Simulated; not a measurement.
# ZnO (P6_3mc): Mg_Zn, q = 0

Aim: the structure, spin and electronic states of Mg_Zn in ZnO (P6_3mc) with charge 0. The model is a cell of 72 host atoms with 1 Zn taken out and 1 Mg put in.

Program: an electronic-structure code. Level of theory: plane-wave PAW DFT, PBE; relaxation and single points of a defect supercell. Results are calculated unless marked as measured.

### 1. Starting point

The cell holds 72 atoms: 35 Zn, 36 O and 1 Mg. Its edges and angles: a = 9.840 Å, b = 9.840 Å, c = 10.588 Å, α = 90.0°, β = 90.0°, γ = 120.0°. It derives from ZnO (space group P6_3mc). Nearest the centre at fractional (0.444, 0.556, 0.001): Mg34 at 0.00 Å, O16 at 2.00 Å, O48 at 2.00 Å, O40 at 2.00 Å, O35 at 2.01 Å, Zn13 at 3.25 Å, Zn45 at 3.25 Å, Zn9 at 3.25 Å.

Coordinates:

```xyz
72
Lattice="9.8399 0.0000 0.0000 -4.9199 8.5216 0.0000 0.0000 0.0000 10.5879" Properties=species:S:1:pos:R:3 pbc="T T T"
Zn    1.6400    0.9468    2.6547
Zn    0.0000    1.8937    0.0077
O     0.0000    1.8937    2.0146
O     1.6400    0.9468    4.6616
Zn    1.6400    0.9468    7.9487
Zn    0.0000    1.8937    5.3017
O     0.0000    1.8937    7.3085
O     1.6400    0.9468    9.9555
Zn    0.0000    3.7874    2.6547
Zn   -1.6400    4.7342    0.0077
O    -1.6400    4.7342    2.0146
O     0.0000    3.7874    4.6616
Zn    0.0000    3.7874    7.9487
Zn   -1.6400    4.7342    5.3017
O    -1.6400    4.7342    7.3085
O     0.0000    3.7874    9.9555
Zn   -1.6400    6.6279    2.6547
Zn   -3.2800    7.5747    0.0077
O    -3.2800    7.5747    2.0146
O    -1.6400    6.6279    4.6616
Zn   -1.6400    6.6279    7.9487
Zn   -3.2800    7.5747    5.3017
O    -3.2800    7.5747    7.3085
O    -1.6400    6.6279    9.9555
Zn    4.9199    0.9468    2.6547
Zn    3.2800    1.8937    0.0077
O     3.2800    1.8937    2.0146
O     4.9199    0.9468    4.6616
Zn    4.9199    0.9468    7.9487
Zn    3.2800    1.8937    5.3017
O     3.2800    1.8937    7.3085
O     4.9199    0.9468    9.9555
Zn    3.2800    3.7874    2.6547
Mg    1.6400    4.7342    0.0077
O     1.6400    4.7342    2.0146
O     3.2800    3.7874    4.6616
Zn    3.2800    3.7874    7.9487
Zn    1.6400    4.7342    5.3017
O     1.6400    4.7342    7.3085
O     3.2800    3.7874    9.9555
Zn    1.6400    6.6279    2.6547
Zn    0.0000    7.5747    0.0077
O     0.0000    7.5747    2.0146
O     1.6400    6.6279    4.6616
Zn    1.6400    6.6279    7.9487
Zn    0.0000    7.5747    5.3017
O     0.0000    7.5747    7.3085
O     1.6400    6.6279    9.9555
Zn    8.1999    0.9468    2.6547
Zn    6.5599    1.8937    0.0077
O     6.5599    1.8937    2.0146
O     8.1999    0.9468    4.6616
Zn    8.1999    0.9468    7.9487
Zn    6.5599    1.8937    5.3017
O     6.5599    1.8937    7.3085
O     8.1999    0.9468    9.9555
Zn    6.5599    3.7874    2.6547
Zn    4.9199    4.7342    0.0077
O     4.9199    4.7342    2.0146
O     6.5599    3.7874    4.6616
Zn    6.5599    3.7874    7.9487
Zn    4.9199    4.7342    5.3017
O     4.9199    4.7342    7.3085
O     6.5599    3.7874    9.9555
Zn    4.9199    6.6279    2.6547
Zn    3.2800    7.5747    0.0077
O     3.2800    7.5747    2.0146
O     4.9199    6.6279    4.6616
Zn    4.9199    6.6279    7.9487
Zn    3.2800    7.5747    5.3017
O     3.2800    7.5747    7.3085
O     4.9199    6.6279    9.9555
```

Known beforehand: the electronic dielectric constant, (5.21, 5.21, 5.27), and the static one, (10.46, 10.46, 11.47), from a response run on this crystal (DFPT, PBE) at that run's own cell.

The cell's shortest repeat is 9.8 Å.

### 2. Relaxation, PBE

Each atom starts 0.03 Å or so off its site in a random direction: a symmetric start keeps its symmetry, and would miss off-centre moves and Jahn–Teller distortions. Forces are taken at the zone centre alone.

q0.relax_smeared/input.yaml reads:

```yaml
crystal:
  lattice:
    - [3.27996292, 0.0, 0.0]
    - [-1.63998146, 2.84053121, 0.0]
    - [0.0, 0.0, 5.29396839]
  atoms:
    - { symbol: Zn, position: [0.66666667, 0.33333333, 0.50145862] }
    - { symbol: Zn, position: [0.33333333, 0.66666667, 0.00145862] }
    - { symbol: O, position: [0.33333333, 0.66666667, 0.38054138] }
    - { symbol: O, position: [0.66666667, 0.33333333, 0.88054138] }
  supercell: [3, 3, 2]
  defects: [{ substitution: { at: 33, symbol: Mg } }]
basis:
  ecutwfc: 420
  xc_grid: 2
hamiltonian:
  xc: pbe
  pseudopotentials: { kind: paw, paw: { folder: soft_1 } }
kpoints:
  mp_grid: { grid: [1, 1, 1] }
scf:
  occupations: { method: fermi_dirac, width: 0.01 }
  max_iter: 80
output:
  forces: true
  charged_corrections:
    epsilon: [5.21, 5.21, 5.27]
    static_epsilon: [10.46, 10.46, 11.47]
relax:
  f_tol: 0.008
  max_steps: 80
  random_displacement: { amplitude: 0.03, seed: 5 }
checkpoint:
  write: "../q0.relax_smeared.run"
  compress: false
  write_wavefunctions: true
  write_every: 100000
```

Launch:

```bash
$ dft run input.yaml --threads 4 --pin off --max-ram 7536MiB --backend cpu --events-out ev --progress --plain --runs-dir out
```

Numbers of over 12 decimals in the logs are rounded to 6 here.

The program printed:

```text
[... repeated set-up lines and file paths are left out, and long positions are rounded to six places ...]
Engine: dft, aarch64-unknown-linux-gnu
Pseudopotentials: kind: paw
Pseudopotential: Zn, paw, valence charge 12, recommended cutoff 420 eV (normal), soft_1/Zn.paw
Pseudopotential: O, paw, valence charge 6, recommended cutoff 420 eV (normal), soft_1/O.paw
Pseudopotential: Mg, paw, valence charge 10, recommended cutoff 420 eV (normal), soft_1/Mg.paw
Functional definition: PBE
  parameter kappa = 0.804
  parameter beta = 0.066725
  exchange = pbe_x(kappa = kappa, mu = beta*pi^2/3)
  correlation = pbe_c(beta = beta)
Crystal: 72 atoms, lattice volume = 887.815 Å³
Basis set: ecut = 420 eV, 17399 PW (Γ), exchange–correlation on 144×144×144 points (8 copies of the dense FFT grid, shifted against one another)
Bands: 395, of which v1, the nominal top of the filled ones, is band 323 counted from 1 (322 counted from 0)
Symmetry: 1 space group operations
k-points: 1
Non-local potential: Zn, projectors of the file, l = 0: 2, l = 1: 2, l = 2: 3, l = 3: 1
Non-local potential: O, projectors of the file, l = 0: 2, l = 1: 2, l = 2: 1
Non-local potential: Mg, projectors of the file, l = 0: 3, l = 1: 2, l = 2: 1
PAW form: soft (Blöchl's): semilocal exchange-correlation on the pseudo side does not see the compensation charge
PAW one-centre angular grid: Zn, 590 points (default); XC on 64 Gauss nodes
PAW one-centre angular grid: O, 110 points (default); XC on 64 Gauss nodes
PAW one-centre angular grid: Mg, 110 points (default); XC on 64 Gauss nodes
Initial density: superposition of atomic densities (chi_scale 0.1, normalization cell, long waves kept (reshape's long-wave potential 0.04 eV rms))
Initial wavefunctions: pseudopotential atomic-orbital guess
Functional: x = pbe(κ = 0.804, μ = 0.219515), c = pbe(β = 0.066725)
SCF iter   1: F=—  HF=-138548.202573 eV  |F-HF|=—  |Δ(HF+E_count)|=         —  Δρ=1.08e-1  dr2=5.53e1  ethr=3.10e-3  ⟨swp⟩=5.0  Hψ=1565  notcnv=0  defer=48
preconditioner: auto → Resta (q_TF=auto, 2.587 Å⁻¹)  ε∞=6.4  [insulator: Δε(μ)=1.152 eV  Ē_g=13.545 eV  σ=0.010 eV  W_gap=1.00  n_scr=242 (ndim 8)  ℏωp=31.5 eV  f_vac=0.001  D(μ)=0.00/eV (n_scr^D=0)  ε∞_Penn≈6.4]
SCF iter   2: F=—  HF=-138533.202836 eV  |F-HF|=—  |Δ(HF+E_count)|=    1.50e1  Δρ=2.40e-2  dr2=4.48e0  ethr=3.10e-3  ⟨swp⟩=3.0  Hψ=748  notcnv=0  defer=63
SCF iter   3: F=—  HF=-138531.361782 eV  |F-HF|=—  |Δ(HF+E_count)|=    1.84e0  Δρ=1.80e-2  dr2=2.69e0  ethr=6.93e-4  ⟨swp⟩=2.0  Hψ=747  notcnv=0  defer=63
SCF iter   4: F=—  HF=-138531.254205 eV  |F-HF|=—  |Δ(HF+E_count)|=   1.08e-1  Δρ=7.63e-3  dr2=3.36e-1  ethr=4.17e-4  ⟨swp⟩=2.0  Hψ=624  notcnv=0  defer=63
SCF iter   5: F=—  HF=-138531.408352 eV  |F-HF|=—  |Δ(HF+E_count)|=   1.54e-1  Δρ=1.89e-3  dr2=3.88e-2  ethr=5.21e-5  ⟨swp⟩=3.0  Hψ=750  notcnv=0  defer=63
SCF iter   6: F=—  HF=-138531.415407 eV  |F-HF|=—  |Δ(HF+E_count)|=   7.05e-3  Δρ=8.46e-4  dr2=4.25e-3  ethr=6.00e-6  ⟨swp⟩=2.0  Hψ=664  notcnv=0  defer=63
SCF iter   7: F=—  HF=-138531.420012 eV  |F-HF|=—  |Δ(HF+E_count)|=   4.61e-3  Δρ=5.65e-4  dr2=1.47e-3  ethr=6.58e-7  ⟨swp⟩=2.0  Hψ=624  notcnv=0  defer=63
SCF iter   8: F=—  HF=-138531.419669 eV  |F-HF|=—  |Δ(HF+E_count)|=   3.44e-4  Δρ=1.78e-4  dr2=1.58e-4  ethr=2.27e-7  ⟨swp⟩=2.0  Hψ=615  notcnv=0  defer=63
SCF iter   9: F=—  HF=-138531.420682 eV  |F-HF|=—  |Δ(HF+E_count)|=   1.01e-3  Δρ=3.55e-5  dr2=1.32e-5  ethr=2.45e-8  ⟨swp⟩=2.0  Hψ=652  notcnv=0  defer=63
SCF iter  10: F=-138531.420693 eV  HF=-138531.420693 eV  |F-HF|=3.13e-8  |Δ(HF+E_count)|=   1.02e-5  Δρ=8.17e-6  dr2=7.31e-7  ethr=2.48e-10  ⟨swp⟩=2.0  Hψ=1377  notcnv=0
SCF 1 converged in 10 iterations: F = -138531.420693 eV  dr2 = 7.31e-7
  greatest PAW one-centre occupation: 1.000 electrons in one spin orbital (limit 2), on the Mg atom at site 33 (counted from 0), in its partial waves of l = 0
relax step   1: F+E_penalty+E_count = -138531.42069253 eV  Δ(F+E_penalty+E_count) = +0.000e0 eV  max|allowed force component| = 4.420e-1 eV/Å  Δτ_max = 0.0000 Å  (10 SCF iters, dr2 threshold 1.60e-6 eV, accepted)
[... the SCF cycles and remarks between the steps are left out from here to the last step ...]
relax step   2: F+E_penalty+E_count = -138531.60798359 eV  Δ(F+E_penalty+E_count) = -1.873e-1 eV  max|allowed force component| = 3.060e-1 eV/Å  Δτ_max = 0.0241 Å  (6 SCF iters, dr2 threshold 1.22e-5 eV, accepted)
relax step   3: F+E_penalty+E_count = -138531.74499795 eV  Δ(F+E_penalty+E_count) = -1.370e-1 eV  max|allowed force component| = 2.662e-2 eV/Å  Δτ_max = 0.0297 Å  (7 SCF iters, dr2 threshold 5.85e-6 eV, accepted)
SCF iter   1: F=—  HF=-138531.744092 eV  |F-HF|=—  |Δ(HF+E_count)|=         —  Δρ=2.86e-4  dr2=3.09e-4  ethr=6.38e-7  ⟨swp⟩=5.0  Hψ=978  notcnv=0  defer=63
SCF iter   2: F=—  HF=-138531.744030 eV  |F-HF|=—  |Δ(HF+E_count)|=   6.23e-5  Δρ=1.58e-4  dr2=9.60e-5  ethr=4.78e-8  ⟨swp⟩=1.0  Hψ=455  notcnv=0  defer=63
SCF iter   3: F=—  HF=-138531.745066 eV  |F-HF|=—  |Δ(HF+E_count)|=   1.04e-3  Δρ=3.68e-5  dr2=9.45e-6  ethr=1.49e-8  ⟨swp⟩=2.0  Hψ=653  notcnv=0  defer=63
SCF iter   4: F=—  HF=-138531.745297 eV  |F-HF|=—  |Δ(HF+E_count)|=   2.31e-4  Δρ=1.02e-5  dr2=1.15e-6  ethr=1.46e-9  ⟨swp⟩=2.0  Hψ=643  notcnv=0  defer=63
SCF iter   5: F=—  HF=-138531.745297 eV  |F-HF|=—  |Δ(HF+E_count)|=   6.71e-8  Δρ=4.79e-6  dr2=2.20e-7  ethr=1.77e-10  ⟨swp⟩=2.0  Hψ=615  notcnv=0  defer=63
SCF iter   6: F=-138531.745297 eV  HF=-138531.745297 eV  |F-HF|=5.04e-8  |Δ(HF+E_count)|=   2.07e-8  Δρ=2.86e-6  dr2=5.57e-8  ethr=9.91e-12  ⟨swp⟩=4.0  Hψ=1329  notcnv=0
SCF 4 converged in 6 iterations: F = -138531.745297 eV  dr2 = 5.57e-8
relax step   4: F+E_penalty+E_count = -138531.74529705 eV  Δ(F+E_penalty+E_count) = -2.991e-4 eV  max|allowed force component| = 3.250e-3 eV/Å  Δτ_max = 0.0027 Å  (6 SCF iters, accepted)
NSCF: frozen V_eff on 1 k-points
the band table was solved once a step of the walk had ended and its energy, with any forces and stress, was formed, with the checks that follow a solve (1391 applications of the Hamiltonian). They found nothing against the state; [...]
SCF converged after 6 iterations
Free energy (F): -138531.745297 eV
Harris-Foulkes:  -138531.745297 eV  (|F-HF|=5.04e-8)
Internal energy: -138531.745297 eV  (E = F + TS)
E sigma→0 (E₀):  -138531.745297 eV
Fermi energy:    7.051864 eV
--- Per-component energies (eV) ---
  E_band       = 537.067797
  E_kinetic    = 11238.083748
  E_local      = -80677.683024  (includes V_loc(G=0)·N_el)
  E_nonlocal   = 30979.536247
  E_hartree    = 30255.360176
  E_xc         = -5310.092856
  E_vxc        = -5058.353844  (∫ρ·V_xc dr)
  E_paw        = -72676.331044  (= ΣΔE_a)
  E_vpaw       = -16455.262188  (= ΣTr[D̂ρ^β])
  E_aug_tail   = 0.017790  (compensation charges beyond the density's cutoff)
  E_ewald      = -52340.636335
  E_smearing   = -0.000000  (= −TS)
  E_closure    = 0.000000  (closes the sum)
  Σ components = -138531.745297   (vs F -138531.745297, Δ=0.00e0)
--- Forces (eV/Å), atoms counted from 1 ---
  atom   1  Zn     0.00005467     0.00007642    -0.00027327
  atom   2  Zn     0.00024747    -0.00004000    -0.00045011
  [... 6 atoms left out ...]
  atom   9  Zn    -0.00018151    -0.00015135     0.00035649
  [... 3 atoms left out ...]
  atom  13  Zn    -0.00004438    -0.00015382     0.00037189
  [... 2 atoms left out ...]
  atom  16  O     -0.00096795    -0.00074334    -0.00071157
  [... 17 atoms left out ...]
  atom  34  Mg    -0.00015456     0.00005445     0.00325185
  atom  35  O     -0.00010134    -0.00000832    -0.00067632
  [... 1 atom left out ...]
  atom  37  Zn    -0.00018476     0.00005607     0.00046876
  [... 2 atoms left out ...]
  atom  40  O      0.00134615    -0.00060449    -0.00076674
  atom  41  Zn    -0.00002489     0.00008850     0.00011192
  [... 3 atoms left out ...]
  atom  45  Zn     0.00005600    -0.00016309     0.00033978
  [... 2 atoms left out ...]
  atom  48  O      0.00014707     0.00130808    -0.00086287
  [... 24 atoms left out ...]
  max |Σ_I F_I| component: 1.60e-4 eV/Å
--- Band table (eV) ---
  k-point 0: bands = ["-66.3622", "-33.1290", "-33.1242", "-33.1242", [... 387 left out ...] "15.4185", "15.4281", "15.4439", "15.4440"]
--- Relaxed structure (4 steps of the walk, 4 accepted, 0 SCFs on fresh bases) ---
  F+E_penalty+E_count = -138531.74529705 eV   max|allowed force component| = 3.250e-3 eV/Å
  atoms:
    - { symbol: Zn, position: [0.222189, 0.111038, 0.250273] }
    - { symbol: Zn, position: [0.110762, 0.222578, 0.000285] }
    [... 6 atoms left out ...]
    - { symbol: Zn, position: [0.223379, 0.444951, 0.250805] }
    [... 3 atoms left out ...]
    - { symbol: Zn, position: [0.221067, 0.443797, 0.751221] }
    [... 2 atoms left out ...]
    - { symbol: O, position: [0.223474, 0.445008, 0.940508] }
    [... 17 atoms left out ...]
    - { symbol: Mg, position: [0.444407, 0.555466, -0.000668] }
    - { symbol: O, position: [0.444419, 0.555469, 0.187489] }
    [... 1 atom left out ...]
    - { symbol: Zn, position: [0.556090, 0.443785, 0.751216] }
    [... 2 atoms left out ...]
    - { symbol: O, position: [0.554862, 0.444992, 0.940504] }
    - { symbol: Zn, position: [0.554928, 0.776506, 0.250815] }
    [... 3 atoms left out ...]
    - { symbol: Zn, position: [0.556088, 0.778821, 0.751224] }
    [... 2 atoms left out ...]
    - { symbol: O, position: [0.554863, 0.776399, 0.940512] }
    [... 24 atoms left out ...]
```

Wall time 46 s (4 threads of Arm Neoverse V1, shared host); peak memory 1.4 GiB.

The steps of the relaxation:

```csv
step,energy less that of the first step (eV),largest force component (eV/Å)
1,0.0000,0.4420
2,-0.1873,0.3060
3,-0.3243,0.0266
4,-0.3246,0.0032
```

The atoms that moved most (Å, from the sites as typed, ahead of the random displacement, the mean shift of all atoms taken out):

```csv
atom,dx,dy,dz,length
O35,0.000,0.000,-0.026,0.026
Zn38,0.000,0.000,0.018,0.018
O39,0.000,0.000,0.017,0.017
Zn45,0.000,0.010,0.009,0.013
Zn37,0.008,-0.005,0.009,0.013
Zn13,-0.008,-0.005,0.009,0.013
O40,-0.010,0.005,0.006,0.013
O48,0.000,-0.011,0.006,0.013
```

The largest force component ends at 0.0032 eV/Å, within the tolerance of 0.008 eV/Å. The energy fell by 0.32 eV, counted from the randomly displaced start.

Neighbours of Mg34 at the end:

```csv
atom,distance (Å)
O40,1.983
O48,1.983
O16,1.983
O35,1.992
Zn13,3.244
Zn45,3.244
Zn37,3.244
O39,3.259
Zn9,3.261
Zn41,3.262
Zn33,3.262
Zn58,3.279
Zn66,3.279
Zn26,3.279
Zn2,3.279
Zn10,3.279
```

(Part 1 of 2 ends here.)

[Logs are printed without paths, hosts, clocks, repeated set-up lines and the standing remarks that a program may print on its own settings, such as how far it seeks lower states.]

[Hosts, paths, dates, database ids (printed as entryN), source tags and the programs' standing remarks are cut or masked in the printed files.]

[A defect's name tells the site on which it was built; relaxed atoms can leave that site.]

[For some hosts the program warned that the k-mesh of the response run may be too coarse for force constants and the static dielectric constant; such warnings are not shown here.]
